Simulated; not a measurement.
# Collinear magnetic orders of KTiS2

Aim: find out whether KTiS2 carries moments, and which collinear order costs least.

Program: an electronic-structure code. Level of theory: PBEsol with U = 3 eV on Ti d; plane-wave spin-polarised DFT, collinear, default PAW files, self-consistent single point. Results are calculated unless marked as measured.

In doubt: couplings from runs with rigid moments are approximate, which bears on exchange couplings and what follows from them.

### Step 1. Set-up

It takes space group R3m (No. 160, trigonal). The conventional cell has a = 3.650 Å, b = 3.650 Å, c = 22.115 Å, α = 90.00°, β = 90.00°, γ = 120.00°. Nearest to K lie 6 S at 3.10 to 3.15 Å. Nearest to Ti lie 6 S at 2.51 to 2.52 Å. S has 3 Ti at 2.51 Å and 3 K at 3.10 Å nearest. Nearest to S lie 3 Ti at 2.52 Å and 3 K at 3.15 Å. Farther neighbours and most contacts between anions are not listed.

### Step 2. Order 1, typed as ferro +

The density is converged from the given moments; the state reached depends on that start.

All moments start parallel, the simplest order.

File input.yaml:

```yaml
crystal:
  lattice:
    - [1.8250322218, 1.0536828445, 7.3717787097]
    - [-1.8250322218, 1.0536828445, 7.3717787097]
    - [0.0, -2.1073656891, 7.3717787097]
  atoms:
    - { symbol: K, position: [0.818331, 0.818331, 0.818331] }
    - { symbol: Ti, position: [0.986801, 0.986801, 0.986801], spin: 1.0 }
    - { symbol: S, position: [0.382188, 0.382188, 0.382188] }
    - { symbol: S, position: [0.590679, 0.590679, 0.590679] }
magnetization:
  spin_polarized: true
kpoints:
  mp_grid: { grid: [10, 10, 10] }
hamiltonian:
  xc: pbesol
  hubbard: { sites: [{ species: Ti, l: d, u_eff: 3.0 }] }
scf:
  occupations: { method: fermi_dirac, width: 0.1 }
checkpoint:
  write: ground.run
  compress: false
  write_wavefunctions: false
  write_every: 100000
```

Started as:

```bash
> dft run input.yaml --threads 2 --pin off --max-ram 5120MiB --backend cpu --events-out ev --progress --plain --runs-dir out
```

Numbers of over 12 decimals in the logs are rounded to 6 here.

What it wrote:

```text
basis.fft_grid_basis auto: the FFT boxes are laid along the combinations [[1, 0, -1], [0, 1, -1], [0, 0, 1]] of the cell's own vectors, 3.650, 3.650 and 7.667 Å long. The dense box has 25×25×54 points. Along the cell's own vectors, as sized, it would have 54×54×54, 4.67 times as many. Of the 6 symmetry operations that the crystal satisfies within crystal.symmetry.tolerance (time reversal apart; of a slab, those that  [...]
K: projections on atomic orbitals take those of the free atom [Ne] 3s2 3p6 4s1, of charge +0.00 (hamiltonian.pseudopotentials.projection_atoms); the dataset's partial waves leave at most 2.3e-7 of an orbital's norm unspanned inside its sphere
Ti: projections on atomic orbitals take those of the free atom [Ne] 3s2 3p6 3d2 4s2, of charge +0.00 (hamiltonian.pseudopotentials.projection_atoms); the dataset's partial waves leave at most 4.1e-7 of an orbital's norm unspanned inside its sphere
S: projections on atomic orbitals take those of the free atom [Ne] 3s2 3p4, of charge +0.00 (hamiltonian.pseudopotentials.projection_atoms); the dataset's partial waves leave at most 1.6e-7 of an orbital's norm unspanned inside its sphere
Engine: dft, aarch64-unknown-linux-gnu
Pseudopotentials: kind: paw
Pseudopotential: K, paw, valence charge 9, recommended cutoff 420 eV (normal), K.paw
Pseudopotential: Ti, paw, valence charge 12, recommended cutoff 420 eV (normal), Ti.paw
Pseudopotential: S, paw, valence charge 6, recommended cutoff 420 eV (normal), S.paw
Functional definition: PBEsol
  exchange = pbesol_x
  correlation = pbesol_c
Crystal: 4 atoms, lattice volume = 85.056 Å³
Basis set: ecut = 420 eV, 1651 PW (Γ), FFT grids on a1−a3, a2−a3, a3
Bands: 21, of which v1, the nominal top of the filled ones, is band 17 counted from 1 (16 counted from 0)
Symmetry: 6 space group operations
Space group: R3m (ITA 160), of the structure as read, at distance tolerance 4.4e-5 Å
Magnetic group: BNS 160.65 (UNI 1295), of the structure as read, at distance tolerance 4.4e-5 Å
k-points: 116 of 1000 (time reversal used)
Non-local potential: K, projectors of the file, l = 0: 3, l = 1: 2, l = 2: 2
Non-local potential: Ti, projectors of the file, l = 0: 3, l = 1: 2, l = 2: 3, l = 3: 1
Non-local potential: S, projectors of the file, l = 0: 2, l = 1: 2, l = 2: 2
PAW form: soft (Blöchl's): semilocal exchange-correlation on the pseudo side does not see the compensation charge
PAW frozen core: K, regenerated for the run's functional, and the local potential with it (the file was generated under x = pbe(κ = 0.804, μ = 0.219515), c = pbe(β = 0.066725))
PAW frozen core: Ti, regenerated for the run's functional, and the local potential with it (the file was generated under x = pbe(κ = 0.804, μ = 0.219515), c = pbe(β = 0.066725))
PAW frozen core: S, regenerated for the run's functional, and the local potential with it (the file was generated under x = pbe(κ = 0.804, μ = 0.219515), c = pbe(β = 0.066725))
PAW one-centre angular grid: K, 110 points (default); XC on 64 Gauss nodes
PAW one-centre angular grid: Ti, 590 points (default); XC on 64 Gauss nodes
PAW one-centre angular grid: S, 110 points (default); XC on 64 Gauss nodes
Initial density: superposition of atomic densities (chi_scale 0.1, normalization cell, long waves kept (reshape's long-wave potential 0.26 eV rms))
Starting moments: Σ|m| = 1 μB on 1 of 4 sites
Initial wavefunctions: pseudopotential atomic-orbital guess
Functional: x = pbesol(κ = 0.804, μ = 0.123457), c = pbesol(β = 0.046)
SCF iter   1: F=—  HF=-5764.623111 eV  |F-HF|=—  |Δ(HF+E_count)|=         —  Δρ=5.71e-2 (↑5.71e-2 ↓2.36e-2)  dr2=1.93e1  dr2_m=3.92e-1  M=0.335 μB ∫|m|=0.492 μB  β_m=0.30  ethr=3.10e-3  ⟨swp⟩=6.8  Hψ=26394  notcnv=0
preconditioner: auto → Kerker (q_TF=auto, 2.330 Å⁻¹)  [metal: Δε(μ)=0.003 eV  Ē_g=11.066 eV  σ=0.100 eV  W_gap=0.01  n_scr=22 (ndim 8)  ℏωp=19.3 eV  f_vac=0.000  D(μ)=2.18/eV (n_scr^D=16)]
spin=Collinear: Kerker preconditioning applied to the charge; magnetization (m = ρ↑ − ρ↓) channel mixes plain (no charge-response kernel on spin).
SCF iter   2: F=—  HF=-5763.122137 eV  |F-HF|=—  |Δ(HF+E_count)|=    1.50e0  Δρ=1.77e-2 (↑1.77e-2 ↓1.57e-2)  dr2=4.13e0  dr2_m=3.03e-2  M=0.826 μB ∫|m|=0.958 μB  β_m=0.30  ethr=3.10e-3  ⟨swp⟩=3.1  Hψ=12193  notcnv=0
SCF iter   3: F=—  HF=-5762.767802 eV  |F-HF|=—  |Δ(HF+E_count)|=   3.54e-1  Δρ=1.25e-2 (↑1.25e-2 ↓1.08e-2)  dr2=1.18e0  dr2_m=2.75e-2  M=0.980 μB ∫|m|=1.146 μB  β_m=1.00  ethr=3.10e-3  ⟨swp⟩=3.4  Hψ=9097  notcnv=0
SCF iter   4: F=—  HF=-5762.595721 eV  |F-HF|=—  |Δ(HF+E_count)|=   1.72e-1  Δρ=6.23e-3 (↑6.00e-3 ↓6.23e-3)  dr2=1.03e-1  dr2_m=1.29e-3  M=0.999 μB ∫|m|=1.219 μB  β_m=1.00  ethr=3.10e-3  ⟨swp⟩=3.6  Hψ=11359  notcnv=0
SCF iter   5: F=—  HF=-5762.634422 eV  |F-HF|=—  |Δ(HF+E_count)|=   3.87e-2  Δρ=5.47e-3 (↑5.47e-3 ↓3.03e-3)  dr2=8.49e-2  dr2_m=3.77e-3  M=1.000 μB ∫|m|=1.271 μB  β_m=1.00  ethr=3.12e-4  ⟨swp⟩=2.8  Hψ=10120  notcnv=0  defer=1
SCF iter   6: F=—  HF=-5762.654541 eV  |F-HF|=—  |Δ(HF+E_count)|=   2.01e-2  Δρ=3.60e-3 (↑3.60e-3 ↓1.15e-3)  dr2=9.03e-3  dr2_m=2.24e-3  M=1.000 μB ∫|m|=1.278 μB  β_m=1.00  ethr=2.57e-4  ⟨swp⟩=2.8  Hψ=8694  notcnv=0
SCF iter   7: F=—  HF=-5762.705117 eV  |F-HF|=—  |Δ(HF+E_count)|=   5.06e-2  Δρ=5.04e-3 (↑5.04e-3 ↓1.10e-3)  dr2=1.41e-2  dr2_m=3.53e-3  M=1.000 μB ∫|m|=1.280 μB  β_m=1.00  ethr=2.74e-5  ⟨swp⟩=2.0  Hψ=5637  notcnv=0
SCF iter   8: F=—  HF=-5762.760017 eV  |F-HF|=—  |Δ(HF+E_count)|=   5.49e-2  Δρ=4.62e-3 (↑4.62e-3 ↓9.37e-4)  dr2=1.04e-2  dr2_m=2.86e-3  M=1.000 μB ∫|m|=1.269 μB  β_m=1.00  ethr=2.74e-5  ⟨swp⟩=2.5  Hψ=9334  notcnv=0
SCF iter   9: F=—  HF=-5762.814682 eV  |F-HF|=—  |Δ(HF+E_count)|=   5.47e-2  Δρ=2.25e-3 (↑2.25e-3 ↓5.19e-4)  dr2=1.44e-3  dr2_m=1.22e-3  M=1.000 μB ∫|m|=1.251 μB  β_m=0.30  ethr=2.74e-5  ⟨swp⟩=2.2  Hψ=9839  notcnv=0
Mixer restart at iter 9: flushing history
spin-set hold released at iteration 9 (site moments contracting): the magnetisation degrees of freedom join the quasi-Newton model from the next iteration; the mixer history was flushed
[...]
SCF iter  14: F=—  HF=-5762.969219 eV  |F-HF|=—  |Δ(HF+E_count)|=   4.21e-5  Δρ=5.47e-5 (↑5.47e-5 ↓4.61e-5)  dr2=2.13e-5  dr2_m=8.81e-7  M=1.000 μB ∫|m|=1.159 μB  β_m=0.88  ethr=3.30e-7  ⟨swp⟩=2.4  Hψ=7226  notcnv=0
SCF iter  15: F=—  HF=-5762.969221 eV  |F-HF|=—  |Δ(HF+E_count)|=   1.87e-6  Δρ=3.21e-5 (↑3.21e-5 ↓1.63e-5)  dr2=6.11e-6  dr2_m=1.51e-7  M=1.000 μB ∫|m|=1.157 μB  β_m=0.94  ethr=6.45e-8  ⟨swp⟩=2.0  Hψ=7208  notcnv=0
SCF iter  16: F=—  HF=-5762.969221 eV  |F-HF|=—  |Δ(HF+E_count)|=   3.76e-7  Δρ=1.10e-5 (↑1.10e-5 ↓8.66e-6)  dr2=8.78e-7  dr2_m=3.32e-8  M=1.000 μB ∫|m|=1.157 μB  β_m=0.97  ethr=1.85e-8  ⟨swp⟩=2.1  Hψ=6210  notcnv=0
iter 17 did not close the SCF: its close was put off for a magnetic moment that had not settled (scf_convergence_deferred on its scf_iter line)
SCF iter  17: F=-5762.969221 eV  HF=-5762.969221 eV  |F-HF|=3.36e-8  |Δ(HF+E_count)|=   1.61e-8  Δρ=6.00e-6 (↑6.00e-6 ↓1.90e-6)  dr2=3.01e-8  dr2_m=7.53e-9  M=1.000 μB ∫|m|=1.158 μB  β_m=0.99  ethr=3.03e-10  ⟨swp⟩=1.4  Hψ=12399  notcnv=0
SCF iter  18: F=-5762.969221 eV  HF=-5762.969221 eV  |F-HF|=7.99e-10  |Δ(HF+E_count)|=   5.23e-8  Δρ=6.72e-7 (↑4.57e-7 ↓6.72e-7)  dr2=1.17e-9  dr2_m=5.84e-11  M=1.000 μB ∫|m|=1.158 μB  ethr=9.12e-11  ⟨swp⟩=1.0  Hψ=14371  notcnv=0
SCF 1 converged in 18 iterations: F = -5762.969221 eV  dr2 = 1.17e-9
  greatest PAW one-centre occupation: 0.999 electrons in one spin orbital (limit 2), on the Ti atom at site 1 (counted from 0), in its partial waves of l = 0
Symmetry: 2 space group operations
k-points: 282 of 1000 (time reversal used)
Initial density: read from a saved state, or passed on in memory by an earlier SCF of this step, an earlier step, the calling program or the single point that the run made first
Starting moments: Σ|m| = 1 μB on 1 of 4 sites; this step starts from the density that it was given
Initial wavefunctions: those read from a saved state, or passed on in memory by an earlier step or the calling program
iter 1 solved again at ethr=3.61e-12 eV; its pass at ethr=3.03e-6 eV (dr2=1.19e-9 eV) is discarded
SCF iter   1: F=—  HF=-5762.969221 eV  |F-HF|=—  |Δ(HF+E_count)|=         —  Δρ=6.80e-7 (↑4.63e-7 ↓6.80e-7)  dr2=1.19e-9  dr2_m=5.95e-11  M=1.000 μB ∫|m|=1.158 μB  ethr=3.61e-12  ⟨swp⟩=1.0  Hψ=68181  notcnv=0
preconditioner: auto → Resta (q_TF=auto, 2.330 Å⁻¹)  ε∞=4.8  [insulator: Δε(μ)=1.452 eV  Ē_g=9.874 eV  σ=0.100 eV  W_gap=1.00  n_scr=22 (ndim 8)  ℏωp=19.3 eV  f_vac=0.026  D(μ)=0.00/eV (n_scr^D=0)  ε∞_Penn≈4.8]
spin=Collinear: Resta preconditioning applied to the charge; magnetization (m = ρ↑ − ρ↓) channel mixes plain (no charge-response kernel on spin).
SCF iter   2: F=—  HF=-5762.969221 eV  |F-HF|=—  |Δ(HF+E_count)|=   1.43e-7  Δρ=1.68e-5 (↑1.68e-5 ↓1.18e-5)  dr2=1.62e-6  dr2_m=1.54e-8  M=1.000 μB ∫|m|=1.158 μB  ethr=3.03e-6  ⟨swp⟩=1.0  Hψ=50725  notcnv=0
SCF iter   3: F=-5762.969221 eV  HF=-5762.969221 eV  |F-HF|=1.59e-8  |Δ(HF+E_count)|=   1.85e-7  Δρ=2.28e-6 (↑1.54e-6 ↓2.28e-6)  dr2=2.03e-8  dr2_m=9.63e-10  M=1.000 μB ∫|m|=1.158 μB  ethr=3.03e-10  ⟨swp⟩=1.3  Hψ=26120  notcnv=0
an SCF along what the orbitals of the run's state read of its open shells (or to have them read: on a GPU, or by another smearing), with 4 of the crystal's symmetry operations given up (282 k-points in place of 116), reached no lower state that the run goes on to. This is no proof of a minimum
SCF converged after 18 iterations
Magnetization: 1.0000 μB (17.0000 up, 16.0000 down)
Absolute magnetization: 1.1574 μB (∫|ρ↑−ρ↓|, with the PAW one-centre terms)
Spin contamination: 0.0089 ħ² per cell (⟨S²⟩ above its minimum at these occupations)
Per-site moments (μB) at R_I (Å): [(0.00398059, 1.278788), (0.826046, 1.037362), (-0.023230, 1.037362), (-0.027032, 1.041036)]
Free energy (F): -5762.969221 eV
Harris-Foulkes:  -5762.969221 eV  (|F-HF|=7.99e-10)
Internal energy: -5762.969049 eV  (E = F + TS)
E sigma→0 (E₀):  -5762.969135 eV
Entropy (-TS):   -0.000172 eV (-0.043 meV/atom)
Fermi energy:    8.199762 eV
--- Per-component energies (eV) ---
  E_band       = -292.054388
  E_kinetic    = 740.581672
  E_local      = -1997.772908  (includes V_loc(G=0)·N_el)
  E_nonlocal   = 79.690760
  E_hartree    = 778.186770
  E_xc         = -424.287956
  E_vxc        = -462.376377  (∫ρ·V_xc dr)
  E_hubbard    = 1.882672  (on-site DFT+U / exact-exchange correction)
  E_vhub       = -0.033085  (the Hubbard potential's part of the band-sum identity)
  E_paw        = -2952.101609  (= ΣΔE_a)
  E_vpaw       = -208.518668  (= ΣTr[D̂ρ^β])
  E_aug_tail   = 0.000108  (compensation charges beyond the density's cutoff)
  E_ewald      = -1989.519726
  E_core_change = 0.371168  (= ΣΔE_core)
  E_smearing   = -0.000172  (= −TS)
  E_closure    = -0.000000  (closes the sum)
  Σ components = -5762.969221   (vs F -5762.969221, Δ=0.00e0)
Occupation matrices written to <dir>
```

The job ended after 2.2 min (2 threads of Arm Neoverse V2, shared host; peak memory 2.3 GiB; 4.3 min of CPU time).

Reading the cycles: dr2 is the Hartree energy of the density residual (eV), the measure of convergence; HF is the Harris–Foulkes estimate of the energy, which meets the free energy F at convergence.

Site moment by atom:

```csv
atom,site moment (μB)
K1,0.004
Ti2,0.826
S3,-0.023
S4,-0.027
```

The run ends ferromagnetic, with moments up to 0.826 μB.

### Step 3. Start 2: antiferro q=(0,0,1/2) +−

Wavevectors q are in fractions of the reciprocal vectors of the first cell as typed.

Opposed moments come next; the k mesh has the same density, so that energies compare.

The shells start from the occupation matrices of the lowest run so far, in the hope that the orders share one orbital state.

The cell is doubled to 8 atoms to hold this order.

File input.yaml:

```yaml
crystal:
  lattice:
    - [1.8250322218, 1.0536828445, 7.3717787097]
    - [-1.8250322218, 1.0536828445, 7.3717787097]
    - [0.0, -4.2147313782, 14.7435574194]
  atoms:
    - { symbol: K, position: [0.818331, 0.818331, 0.4091655] }
    - { symbol: K, position: [0.818331, 0.818331, 0.9091655] }
    - { symbol: Ti, position: [0.986801, 0.986801, 0.4934005], spin: 1.0 }
    - { symbol: Ti, position: [0.986801, 0.986801, 0.9934005], spin: -1.0 }
    - { symbol: S, position: [0.382188, 0.382188, 0.191094] }
    - { symbol: S, position: [0.382188, 0.382188, 0.691094] }
    - { symbol: S, position: [0.590679, 0.590679, 0.2953395] }
    - { symbol: S, position: [0.590679, 0.590679, 0.7953395] }
magnetization:
  spin_polarized: true
kpoints:
  mp_grid: { grid: [10, 10, 5] }
hamiltonian:
  xc: pbesol
  hubbard:
    occupation_matrices:
      a1_more:
        matrix:
          - [0.9549, 0.0, 0.0, 0.0, 0.0]
          - [0.0, 0.2369, 0.0, 0.0, 0.0942]
          - [0.0, 0.0, 0.2369, 0.0942, 0.0]
          - [0.0, 0.0, 0.0942, 0.179, 0.0]
          - [0.0, 0.0942, 0.0, 0.0, 0.179]
      a1_less:
        matrix:
          - [0.0593, 0.0, 0.0, 0.0, 0.0]
          - [0.0, 0.1908, 0.0, 0.0, 0.0876]
          - [0.0, 0.0, 0.1908, 0.0876, 0.0]
          - [0.0, 0.0, 0.0876, 0.1524, 0.0]
          - [0.0, 0.0876, 0.0, 0.0, 0.1524]
    sites:
      - { site: 2, l: d, u_eff: 3.0, starting_ns: [{ spin: up, occupation_matrix: a1_more }, { spin: down, occupation_matrix: a1_less }] }
      - { site: 3, l: d, u_eff: 3.0, starting_ns: [{ spin: up, occupation_matrix: a1_less }, { spin: down, occupation_matrix: a1_more }] }
scf:
  occupations: { method: fermi_dirac, width: 0.1 }
  lower_state_search: "off"
checkpoint:
  write: ground.run
  compress: false
  write_wavefunctions: false
  write_every: 100000
```

What it wrote:

```text
[...]
Crystal: 8 atoms, lattice volume = 170.112 Å³
Basis set: ecut = 420 eV, 3331 PW (Γ)
Bands: 42, of which v1, the nominal top of the filled ones, is band 33 counted from 1 (32 counted from 0)
[... 1 set-up line as in the run before ...]
[...]
k-points: 141 of 500 (time reversal used)
[...]
Starting moments: Σ|m| = 2 μB on 2 of 8 sites
Starting magnetic order: antiferromagnet; a translation exchanges its spin sublattices: spin-degenerate at every k-point
[...]
SCF iter   1: F=—  HF=-11528.991706 eV  |F-HF|=—  |Δ(HF+E_count)|=         —  Δρ=3.22e-2 (↑3.22e-2 ↓3.22e-2)  dr2=1.78e1  dr2_m=3.93e-1  M=0.000 μB ∫|m|=1.813 μB  β_m=0.30  ethr=3.10e-3  ⟨swp⟩=8.6  Hψ=29514  notcnv=0
[...]
SCF iter  25: F=-11525.925170 eV  HF=-11525.925170 eV  |F-HF|=2.52e-9  |Δ(HF+E_count)|=   1.41e-8  Δρ=7.62e-7 (↑7.62e-7 ↓7.62e-7)  dr2=5.70e-10  dr2_m=5.07e-10  M=0.000 μB ∫|m|=2.152 μB  ethr=6.89e-11  ⟨swp⟩=1.0  Hψ=16983  notcnv=0
SCF 1 converged in 25 iterations: F = -11525.925170 eV  dr2 = 5.70e-10
[...]
SCF converged after 25 iterations
Magnetization: 0.0000 μB (33.0000 up, 33.0000 down)
Absolute magnetization: 2.1486 μB (∫|ρ↑−ρ↓|, with the PAW one-centre terms)
[...]
Per-site moments (μB) at R_I (Å): [(0.00102971, 1.278788), (-0.00102971, 1.278788), (0.802920, 1.037362), (-0.802920, 1.037362), (0.00518663, 1.037362), (-0.00518663, 1.037362), (-0.00671373, 1.041036), (0.00671373, 1.041036)]
Free energy (F): -11525.925170 eV
[...]
Internal energy: -11525.924912 eV  (E = F + TS)
E sigma→0 (E₀):  -11525.925041 eV
Entropy (-TS):   -0.000258 eV (-0.032 meV/atom)
Fermi energy:    8.107268 eV
[...]
--- Specified on-site occupations, and those of the state reported ---
  electrons in the specified blocks: 5.0648 specified, 5.0612 found
  site 2 (l=d) ↑: largest change of an orbital's occupation 0.0845; electrons 1.7867 specified, 1.7671 found; spectral distance 0.0172
  site 3 (l=d) ↓: largest change of an orbital's occupation 0.0845; electrons 1.7867 specified, 1.7671 found; spectral distance 0.0172
[...]
Occupation matrices written to <dir>
```

The job ended after 2.2 min (2 threads; peak memory 1.7 GiB).

Site moment by atom:

```csv
atom,site moment (μB)
K1,0.001
K2,-0.001
Ti3,0.803
Ti4,-0.803
S5,0.005
S6,-0.005
S7,-0.007
S8,0.007
```

The run ends antiferromagnetic, with moments up to 0.803 μB, 1.66 meV an atom above the first run in free energy.

### Step 4. The states side by side

Lowest of the starts tried; no proof of the ground state. Ranking, by row:

```csv
typed order,final state,order kept,energy over the lowest (meV an atom),energy (meV a magnetic atom),largest moment (μB),net moment (μB a cell),atoms
ferro +,ferromagnetic,yes,0,0,0.826,1,4
"antiferro q=(0,0,1/2) +-",antiferromagnetic,yes,1.659,6.636,0.803,0,8
```

### Step 5. Results

```
lowest state found                : ferromagnetic (typed ferro +)
largest site moment in that state : 0.826 μB
net moment a cell in that state   : 1 μB
next state                        : antiferromagnetic, 6.64 meV a magnetic atom higher
```

**Reading.** Of the runs that finished, the ferromagnetic state from the start «ferro +» lies lowest, with moments up to 0.826 μB, 6.6 meV a magnetic atom below the next, an antiferromagnetic state. The moments on Ti change by no more than 3 % between the orders, so they keep their size. A coupling run on the lowest state with moments reads a negative rotation (-0.67 meV a cell at q = (-0.50, -0.50, -0.50) of its cell, a point of a coarse mesh), so another order, collinear or not, may lie lower; for orders in the ranking the self-consistent energies outweigh this reading.

To bear in mind: Only 2 distinct collinear end states were compared; further patterns, canted and longer-period orders are not in the ranking. The cell is a computed entry of a database, at its computed volume; whether it is the phase that this substance takes at low temperature was not checked, so the results belong to this structure alone.

[Logs and program files are shortened in this print: banners, set-up blocks, solver, clock and traceback lines can be left out without a mark of their own.]

[Logs are printed without paths, hosts, clocks, repeated set-up lines and the standing remarks that a program may print on its own settings, such as how far it seeks lower states.]

[Hosts, paths, dates, database ids (printed as entryN), source tags and the programs' standing remarks are cut or masked in the printed files.]

[Where a cell is said to come from a database of computed structures, the database is the Materials Project.]
